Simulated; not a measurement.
## Collinear magnetic orders of TcCl3

Does TcCl3 prefer parallel or opposed moments?

Method: PBEsol with U = 2 eV on Tc d; plane-wave spin-polarised DFT, collinear, default PAW files, self-consistent single point.

### 1. Set-up

Symmetry: C2/m, No. 12, monoclinic system. Conventional cell: a = 5.986 Å, b = 9.725 Å, c = 6.194 Å, α = 90.00°, β = 108.69°, γ = 90.00°. Tc has 6 Cl at 2.32 to 2.43 Å nearest. Nearest to Cl lie 2 Tc at 2.32 Å. Cl has 2 Tc at 2.40 to 2.43 Å nearest. Farther neighbours and most contacts between anions are not listed.

### 2. Order 1, typed as ferro ++

The first start has every moment pointing the same way.

The input, input.yaml:

```yaml
crystal:
  lattice:
    - [2.993, -4.8625, 0.0]
    - [2.993, 4.8625, 0.0]
    - [-1.9845456279, 0.0, 5.8674708905]
  atoms:
    - { symbol: Tc, position: [0.85292, 0.14708, 0.0], spin: 3.0 }
    - { symbol: Tc, position: [0.14708, 0.85292, 0.0], spin: 3.0 }
    - { symbol: Cl, position: [0.2495, 0.2495, 0.2624] }
    - { symbol: Cl, position: [0.7505, 0.7505, 0.7376] }
    - { symbol: Cl, position: [0.5718, 0.91, 0.2247] }
    - { symbol: Cl, position: [0.09, 0.4282, 0.7753] }
    - { symbol: Cl, position: [0.4282, 0.09, 0.7753] }
    - { symbol: Cl, position: [0.91, 0.5718, 0.2247] }
magnetization:
  spin_polarized: true
kpoints:
  mp_grid: { grid: [6, 6, 4] }
hamiltonian:
  xc: pbesol
  hubbard:
    sites: [{ species: Tc, l: d, u_eff: 2.0 }]
    projectors: ortho-atomic
scf:
  occupations: { method: fermi_dirac, width: 0.1 }
checkpoint:
  write: ground.run
  compress: false
  write_wavefunctions: false
  write_every: 100000
```

Command:

```
> dft run input.yaml --threads 4 --pin off --max-ram 8192MiB --backend cpu --events-out ev --progress --plain --runs-dir out
```

Numbers of over 12 decimals in the logs are rounded to 6 here.

Output:

```text
Engine: dft, aarch64-unknown-linux-gnu
Pseudopotentials: kind: paw
Pseudopotential: Tc, paw, valence charge 15, recommended cutoff 500 eV (normal), Tc.paw
Pseudopotential: Cl, paw, valence charge 7, recommended cutoff 420 eV (normal), Cl.paw
Functional definition: PBEsol
  exchange = pbesol_x
  correlation = pbesol_c
Crystal: 8 atoms, lattice volume = 170.784 Å³
Basis set: ecut = 500 eV, 4317 PW (Γ)
Bands: 47, of which v1, the nominal top of the filled ones, is band 36 counted from 1 (35 counted from 0)
Symmetry: 4 space group operations
Space group: C2/m (ITA 12), of the structure as read, at distance tolerance 5.5e-5 Å
Magnetic group: BNS 12.58 (UNI 65), of the structure as read, at distance tolerance 5.5e-5 Å
k-points: 47 of 144
Non-local potential: Tc, projectors of the file, l = 0: 3, l = 1: 3, l = 2: 2, l = 3: 2
Non-local potential: Cl, projectors of the file, l = 0: 2, l = 1: 2, l = 2: 2
PAW form: soft (Blöchl's): semilocal exchange-correlation on the pseudo side does not see the compensation charge
PAW frozen core: Tc, regenerated for the run's functional, and the local potential with it (the file was generated under x = pbe(κ = 0.804, μ = 0.219515), c = pbe(β = 0.066725))
PAW frozen core: Cl, regenerated for the run's functional, and the local potential with it (the file was generated under x = pbe(κ = 0.804, μ = 0.219515), c = pbe(β = 0.066725))
PAW one-centre angular grid: Tc, 590 points (default); XC on 64 Gauss nodes
PAW one-centre angular grid: Cl, 110 points (default); XC on 64 Gauss nodes
Initial density: superposition of atomic densities (chi_scale 0.1, normalization cell, long waves kept (reshape's long-wave potential 0.09 eV rms))
Starting moments: Σ|m| = 6 μB on 2 of 8 sites
Initial wavefunctions: pseudopotential atomic-orbital guess
Functional: x = pbesol(κ = 0.804, μ = 0.123457), c = pbesol(β = 0.046)
SCF iter   1: F=—  HF=-17046.171838 eV  |F-HF|=—  |Δ(HF+E_count)|=         —  Δρ=7.93e-2 (↑4.01e-2 ↓7.93e-2)  dr2=4.31e1  dr2_m=2.59e0  M=3.955 μB ∫|m|=4.361 μB  β_m=0.30  ethr=3.10e-3  ⟨swp⟩=7.7  Hψ=18952  notcnv=0  defer=49
preconditioner: auto → Kerker (q_TF=auto, 2.363 Å⁻¹)  [metal: Δε(μ)=0.001 eV  Ē_g=10.123 eV  σ=0.100 eV  W_gap=0.00  n_scr=38 (ndim 8)  ℏωp=21.3 eV  f_vac=0.027  D(μ)=4.26/eV (n_scr^D=20)]
spin=Collinear: Kerker preconditioning applied to the charge; magnetization (m = ρ↑ − ρ↓) channel mixes plain (no charge-response kernel on spin).
SCF iter   2: F=—  HF=-17042.237452 eV  |F-HF|=—  |Δ(HF+E_count)|=    3.93e0  Δρ=3.61e-2 (↑3.38e-2 ↓3.61e-2)  dr2=8.38e0  dr2_m=1.25e0  M=3.982 μB ∫|m|=4.422 μB  β_m=0.30  ethr=3.10e-3  ⟨swp⟩=3.3  Hψ=9634  notcnv=0  defer=147
SCF iter   3: F=—  HF=-17041.533697 eV  |F-HF|=—  |Δ(HF+E_count)|=   7.04e-1  Δρ=2.80e-2 (↑2.80e-2 ↓1.98e-2)  dr2=2.07e0  dr2_m=6.99e-1  M=3.970 μB ∫|m|=4.360 μB  β_m=0.30  ethr=3.10e-3  ⟨swp⟩=3.1  Hψ=6728  notcnv=0  defer=140
[...]
Mixer restart at iter 7: flushing history
spin-set hold released at iteration 7 (site moments contracting): the magnetisation degrees of freedom join the quasi-Newton model from the next iteration; the mixer history was flushed
SCF iter   8: F=—  HF=-17041.546706 eV  |F-HF|=—  |Δ(HF+E_count)|=   2.83e-2  Δρ=5.39e-3 (↑5.39e-3 ↓4.45e-3)  dr2=1.24e-2  dr2_m=3.63e-2  M=3.960 μB ∫|m|=4.200 μB  β_m=0.65  ethr=4.56e-5  ⟨swp⟩=1.5  Hψ=5028  notcnv=0  defer=109
SCF iter   9: F=—  HF=-17041.595625 eV  |F-HF|=—  |Δ(HF+E_count)|=   4.89e-2  Δρ=2.04e-3 (↑9.48e-4 ↓2.04e-3)  dr2=3.89e-3  dr2_m=2.38e-3  M=3.964 μB ∫|m|=4.151 μB  β_m=0.82  ethr=1.72e-5  ⟨swp⟩=2.0  Hψ=8115  notcnv=0  defer=109
[...]
SCF 1 converged in 16 iterations: F = -17041.617533 eV  dr2 = 2.89e-8
[...]
Symmetry: 2 space group operations
k-points: 47 of 144 (time reversal used)
[...]
Starting moments: Σ|m| = 6 μB on 2 of 8 sites; this step starts from the density that it was given
[...]
spin=Collinear: Kerker preconditioning applied to the charge; magnetization (m = ρ↑ − ρ↓) channel mixes plain (no charge-response kernel on spin).
[...]
SCF 2 converged in 7 iterations: F = -17041.637365 eV  dr2 = 1.90e-8
[...]
spin=Collinear: Resta preconditioning applied to the charge; magnetization (m = ρ↑ − ρ↓) channel mixes plain (no charge-response kernel on spin).
[...]
SCF 3 converged in 2 iterations: F = -17041.637365 eV  dr2 = 6.75e-9
Bands: 48, of which v1, the nominal top of the filled ones, is band 36 counted from 1 (35 counted from 0)
Symmetry: 1 space group operations
k-points: 76 of 144 (time reversal used)
Starting moments: Σ|m| = 8 μB on 2 of 8 sites
[...]
spin=Collinear: Kerker preconditioning applied to the charge; magnetization (m = ρ↑ − ρ↓) channel mixes plain (no charge-response kernel on spin).
[...]
SCF 4 converged in 18 iterations: F = -17041.617533 eV  dr2 = 5.79e-10
Following the negative reading down, search 1: the free energy F (with its fill's electron-count term) along its direction. At the converged state itself: F - F(close) = +0.000e0 eV
  point 1 (+, 4.0e-4 eV away): F - F(close) = -3.541e-5 eV
  point 2 (+, 1.6e-3 eV away): F - F(close) = -1.413e-4 eV
  point 3 (+, 6.4e-3 eV away): F - F(close) = -5.571e-4 eV
  point 4 (+, 2.6e-2 eV away): F - F(close) = -2.098e-3 eV
  point 5 (+, 1.0e-1 eV away): F - F(close) = -6.100e-3 eV
  point 6 (+, 4.1e-1 eV away): F - F(close) = +1.833e-2 eV
  point 7 (-, 6.4e-3 eV away): F - F(close) = -5.649e-4 eV
  point 8 (-, 2.6e-2 eV away): F - F(close) = -2.162e-3 eV
  point 9 (-, 1.0e-1 eV away): F - F(close) = -6.774e-3 eV
  point 10 (-, 4.1e-1 eV away): F - F(close) = +9.227e-3 eV
[...]
Starting moments: Σ|m| = 8 μB on 2 of 8 sites; this step starts from the density that it was given
[...]
spin=Collinear: Resta preconditioning applied to the charge; magnetization (m = ρ↑ − ρ↓) channel mixes plain (no charge-response kernel on spin).
[...]
spin=Collinear: Kerker preconditioning applied to the charge; magnetization (m = ρ↑ − ρ↓) channel mixes plain (no charge-response kernel on spin).
[...]
SCF 5 converged in 17 iterations: F = -17041.637365 eV  dr2 = 8.85e-9
```

Run time: 11 min. Hardware: 4 threads of Arm Neoverse V1, shared host; peak memory 2.5 GiB.

The run was cut off at the time limit after its SCF loop had closed; no result of it is taken.

### 3. Order 2, typed as antiferro +−

Opposed moments come next; the k mesh has the same density, so that energies compare.

input.yaml: that of step 2 with these lines changed.

```diff
@@ -7,3 +7,3 @@
     - { symbol: Tc, position: [0.85292, 0.14708, 0.0], spin: 3.0 }
-    - { symbol: Tc, position: [0.14708, 0.85292, 0.0], spin: 3.0 }
+    - { symbol: Tc, position: [0.14708, 0.85292, 0.0], spin: -3.0 }
     - { symbol: Cl, position: [0.2495, 0.2495, 0.2624] }
```

Output:

```text
[...]
Crystal: 8 atoms, lattice volume = 170.784 Å³
Basis set: ecut = 500 eV, 4317 PW (Γ)
Bands: 47, of which v1, the nominal top of the filled ones, is band 36 counted from 1 (35 counted from 0)
Symmetry: 2 space group operations
[...]
k-points: 47 of 144 (time reversal used)
[...]
Starting moments: Σ|m| = 6 μB on 2 of 8 sites
Starting magnetic order: antiferromagnet; an inversion exchanges its spin sublattices: spin-degenerate at every k-point
[...]
SCF iter   1: F=—  HF=-17045.964341 eV  |F-HF|=—  |Δ(HF+E_count)|=         —  Δρ=6.51e-2 (↑6.51e-2 ↓6.51e-2)  dr2=4.32e1  dr2_m=2.99e0  M=0.000 μB ∫|m|=3.752 μB  β_m=0.30  ethr=3.10e-3  ⟨swp⟩=7.7  Hψ=19266  notcnv=0  defer=46
[...]
SCF iter  17: F=-17041.877736 eV  HF=-17041.877736 eV  |F-HF|=7.64e-10  |Δ(HF+E_count)|=   3.14e-8  Δρ=7.05e-7 (↑7.05e-7 ↓6.25e-7)  dr2=2.41e-9  dr2_m=4.77e-10  M=-0.000 μB ∫|m|=3.102 μB  ethr=4.89e-11  ⟨swp⟩=1.0  Hψ=12165  notcnv=0
SCF 1 converged in 17 iterations: F = -17041.877736 eV  dr2 = 2.41e-9
[...]
Bands: 48, of which v1, the nominal top of the filled ones, is band 36 counted from 1 (35 counted from 0)
Symmetry: 1 space group operations
k-points: 76 of 144 (time reversal used)
Starting moments: Σ|m| = 8 μB on 2 of 8 sites
SCF iter   1: F=—  HF=-17044.279666 eV  |F-HF|=—  |Δ(HF+E_count)|=         —  Δρ=5.34e-2 (↑5.34e-2 ↓5.34e-2)  dr2=3.40e1  dr2_m=1.62e0  M=-0.000 μB ∫|m|=4.981 μB  β_m=0.30  ethr=3.10e-3  ⟨swp⟩=7.6  Hψ=31941  notcnv=0  defer=119
[...]
SCF iter  14: F=-17041.877736 eV  HF=-17041.877736 eV  |F-HF|=1.99e-9  |Δ(HF+E_count)|=   3.09e-8  Δρ=9.13e-7 (↑9.13e-7 ↓8.06e-7)  dr2=8.77e-9  dr2_m=2.89e-10  M=-0.000 μB ∫|m|=3.102 μB  ethr=1.01e-10  ⟨swp⟩=1.0  Hψ=18306  notcnv=0
SCF 2 converged in 14 iterations: F = -17041.877736 eV  dr2 = 8.77e-9
an SCF from antiferromagnetic starting moments (4.00, -4.00, 0.00, 0.00, 0.00, 0.00, 0.00, 0.00 Bohr magnetons, atom by atom) closed no lower than the state that the run had reached (+0.00 meV in free energy), which stands
[...]
SCF iter   4: F=—  HF=-17041.877728 eV  |F-HF|=—  |Δ(HF+E_count)|=   2.99e-3  Δρ=2.84e-5 (↑2.84e-5 ↓2.84e-5)  dr2=3.88e-6  dr2_m=3.53e-7  M=0.000 μB ∫|m|=3.102 μB  ethr=1.39e-6  ⟨swp⟩=1.0  Hψ=14898  notcnv=0
an SCF along what the orbitals of the run's state read of its open shells (or to have them read: on a GPU, or by another smearing), with 1 of the crystal's symmetry operations given up (76 k-points in place of 47), reached no lower state that the run goes on to. This is no proof of a minimum
SCF converged after 17 iterations
Magnetization: -0.0000 μB (36.0000 up, 36.0000 down)
Absolute magnetization: 3.0983 μB (∫|ρ↑−ρ↓|, with the PAW one-centre terms)
[...]
Per-site moments (μB) at R_I (Å): [(1.050232, 0.955240), (-1.050232, 0.955240), (4.560166185321065e-8, 0.955240), (4.560166183288008e-8, 0.955240), (0.00814633, 0.991005), (0.00814633, 0.991005), (-0.00814629, 0.991005), (-0.00814629, 0.991005)]
Free energy (F): -17041.877736 eV
[...]
Internal energy: -17041.871879 eV  (E = F + TS)
E sigma→0 (E₀):  -17041.874808 eV
Entropy (-TS):   -0.005857 eV (-0.732 meV/atom)
Fermi energy:    7.151244 eV
[...]
Occupation matrices written to <dir>
```

Wall time 4.5 min (4 threads); peak memory 3.4 GiB; 18 min of CPU time.

Site moment by atom:

```
atom  site moment (μB)
 Tc1              1.05
 Tc2             -1.05
 Cl3              0.00
 Cl4              0.00
 Cl5              0.01
 Cl6              0.01
 Cl7             -0.01
 Cl8             -0.01
```

The run ends antiferromagnetic, with moments up to 1.05 μB.

### 4. Run 3 (antiferro q=(1/2,1/2,0) +−+−)

Wavevectors q are in fractions of the reciprocal vectors of the first cell as typed.

To compare like with like, the orbital state of the lowest run so far is carried over.

The cell is doubled to 16 atoms to hold this order.

The input, input.yaml:

```yaml
crystal:
  lattice:
    - [5.986, -9.725, 0.0]
    - [5.986, 0.0, 0.0]
    - [-1.9845456279, 0.0, 5.8674708905]
  atoms:
    - { symbol: Tc, position: [0.35292, 0.14708, 0.0], spin: 3.0 }
    - { symbol: Tc, position: [0.85292, 0.14708, 0.0], spin: -3.0 }
    - { symbol: Tc, position: [0.64708, 0.85292, 0.0], spin: 3.0 }
    - { symbol: Tc, position: [0.14708, 0.85292, 0.0], spin: -3.0 }
    - { symbol: Cl, position: [0.0, 0.2495, 0.2624] }
    - { symbol: Cl, position: [0.5, 0.2495, 0.2624] }
    - { symbol: Cl, position: [0.0, 0.7505, 0.7376] }
    - { symbol: Cl, position: [0.5, 0.7505, 0.7376] }
    - { symbol: Cl, position: [0.8309, 0.91, 0.2247] }
    - { symbol: Cl, position: [0.3309, 0.91, 0.2247] }
    - { symbol: Cl, position: [0.8309, 0.4282, 0.7753] }
    - { symbol: Cl, position: [0.3309, 0.4282, 0.7753] }
    - { symbol: Cl, position: [0.1691, 0.09, 0.7753] }
    - { symbol: Cl, position: [0.6691, 0.09, 0.7753] }
    - { symbol: Cl, position: [0.1691, 0.5718, 0.2247] }
    - { symbol: Cl, position: [0.6691, 0.5718, 0.2247] }
magnetization:
  spin_polarized: true
kpoints:
  mp_grid: { grid: [3, 6, 4] }
hamiltonian:
  xc: pbesol
  hubbard:
    occupation_matrices:
      a0_more:
        matrix:
          - [0.9193, 0.0562, 0.0, -0.0477, 0.0]
          - [0.0562, 0.5728, 0.0, -0.2431, 0.0]
          - [0.0, 0.0, 0.5952, 0.0, 0.2635]
          - [-0.0477, -0.2431, 0.0, 0.7021, 0.0]
          - [0.0, 0.0, 0.2635, 0.0, 0.7919]
      a0_less:
        matrix:
          - [0.2405, -0.0665, 0.0, 0.0565, 0.0]
          - [-0.0665, 0.3374, 0.0, 0.0214, 0.0]
          - [0.0, 0.0, 0.5511, 0.0, 0.2788]
          - [0.0565, 0.0214, 0.0, 0.2846, 0.0]
          - [0.0, 0.0, 0.2788, 0.0, 0.7805]
      a1_more:
        matrix:
          - [0.9193, 0.0562, 0.0, -0.0477, 0.0]
          - [0.0562, 0.5728, 0.0, -0.2431, 0.0]
          - [0.0, 0.0, 0.5952, 0.0, 0.2635]
          - [-0.0477, -0.2431, 0.0, 0.7021, 0.0]
          - [0.0, 0.0, 0.2635, 0.0, 0.7919]
      a1_less:
        matrix:
          - [0.2405, -0.0665, 0.0, 0.0565, 0.0]
          - [-0.0665, 0.3374, 0.0, 0.0214, 0.0]
          - [0.0, 0.0, 0.5511, 0.0, 0.2788]
          - [0.0565, 0.0214, 0.0, 0.2846, 0.0]
          - [0.0, 0.0, 0.2788, 0.0, 0.7805]
    sites:
      - { site: 0, l: d, u_eff: 2.0, starting_ns: [{ spin: up, occupation_matrix: a0_more }, { spin: down, occupation_matrix: a0_less }] }
      - { site: 1, l: d, u_eff: 2.0, starting_ns: [{ spin: up, occupation_matrix: a0_less }, { spin: down, occupation_matrix: a0_more }] }
      - { site: 2, l: d, u_eff: 2.0, starting_ns: [{ spin: up, occupation_matrix: a1_more }, { spin: down, occupation_matrix: a1_less }] }
      - { site: 3, l: d, u_eff: 2.0, starting_ns: [{ spin: up, occupation_matrix: a1_less }, { spin: down, occupation_matrix: a1_more }] }
    projectors: ortho-atomic
scf:
  occupations: { method: fermi_dirac, width: 0.1 }
  lower_state_search: "off"
checkpoint:
  write: ground.run
  compress: false
  write_wavefunctions: false
  write_every: 100000
```

Output:

```text
[...]
Crystal: 16 atoms, lattice volume = 341.568 Å³
Basis set: ecut = 500 eV, 8631 PW (Γ)
Bands: 94, of which v1, the nominal top of the filled ones, is band 72 counted from 1 (71 counted from 0)
Symmetry: 4 space group operations
[...]
k-points: 28 of 72
[...]
Starting moments: Σ|m| = 12 μB on 4 of 16 sites
[...]
--- Specified on-site occupations, and those of the state reported ---
  electrons in the specified blocks: 23.1016 specified, 23.1617 found
  site 0 (l=d) ↓: largest change of an orbital's occupation 0.2481; electrons 2.1941 specified, 2.4384 found; spectral distance 0.2286
  site 1 (l=d) ↑: largest change of an orbital's occupation 0.2481; electrons 2.1941 specified, 2.4384 found; spectral distance 0.2286
[...]
Occupation matrices written to <dir>
[key lines of the parts left out:]
SCF converged after 17 iterations
Magnetization: 0.0000 μB (72.0000 up, 72.0000 down)
Free energy (F): -34083.346476 eV
Fermi energy:    6.969527 eV
```

The job ended after 51 s (4 threads; peak memory 2.4 GiB; 3.2 min of CPU time).

Site moment by atom:

```csv
atom,site moment (μB)
Tc1,0.691
Tc2,-0.691
Tc3,0.691
Tc4,-0.691
Cl5,-0.025
Cl6,0.025
Cl7,-0.025
Cl8,0.025
Cl9,-0.024
Cl10,0.024
Cl11,-0.024
Cl12,0.024
Cl13,-0.024
Cl14,0.024
Cl15,-0.024
Cl16,0.024
```

The program warns that the typed orbital occupations were not kept in this run.

The run ends antiferromagnetic, with moments up to 0.691 μB.

(Part 1 of 2 ends here.)

[Logs and program files are shortened in this print: banners, set-up blocks, solver, clock and traceback lines can be left out without a mark of their own.]

[Logs are printed without paths, hosts, clocks, repeated set-up lines and the standing remarks that a program may print on its own settings, such as how far it seeks lower states.]

[Hosts, paths, dates, database ids (printed as entryN), source tags and the programs' standing remarks are cut or masked in the printed files.]

[Where a cell is said to come from a database of computed structures, the database is the Materials Project.]
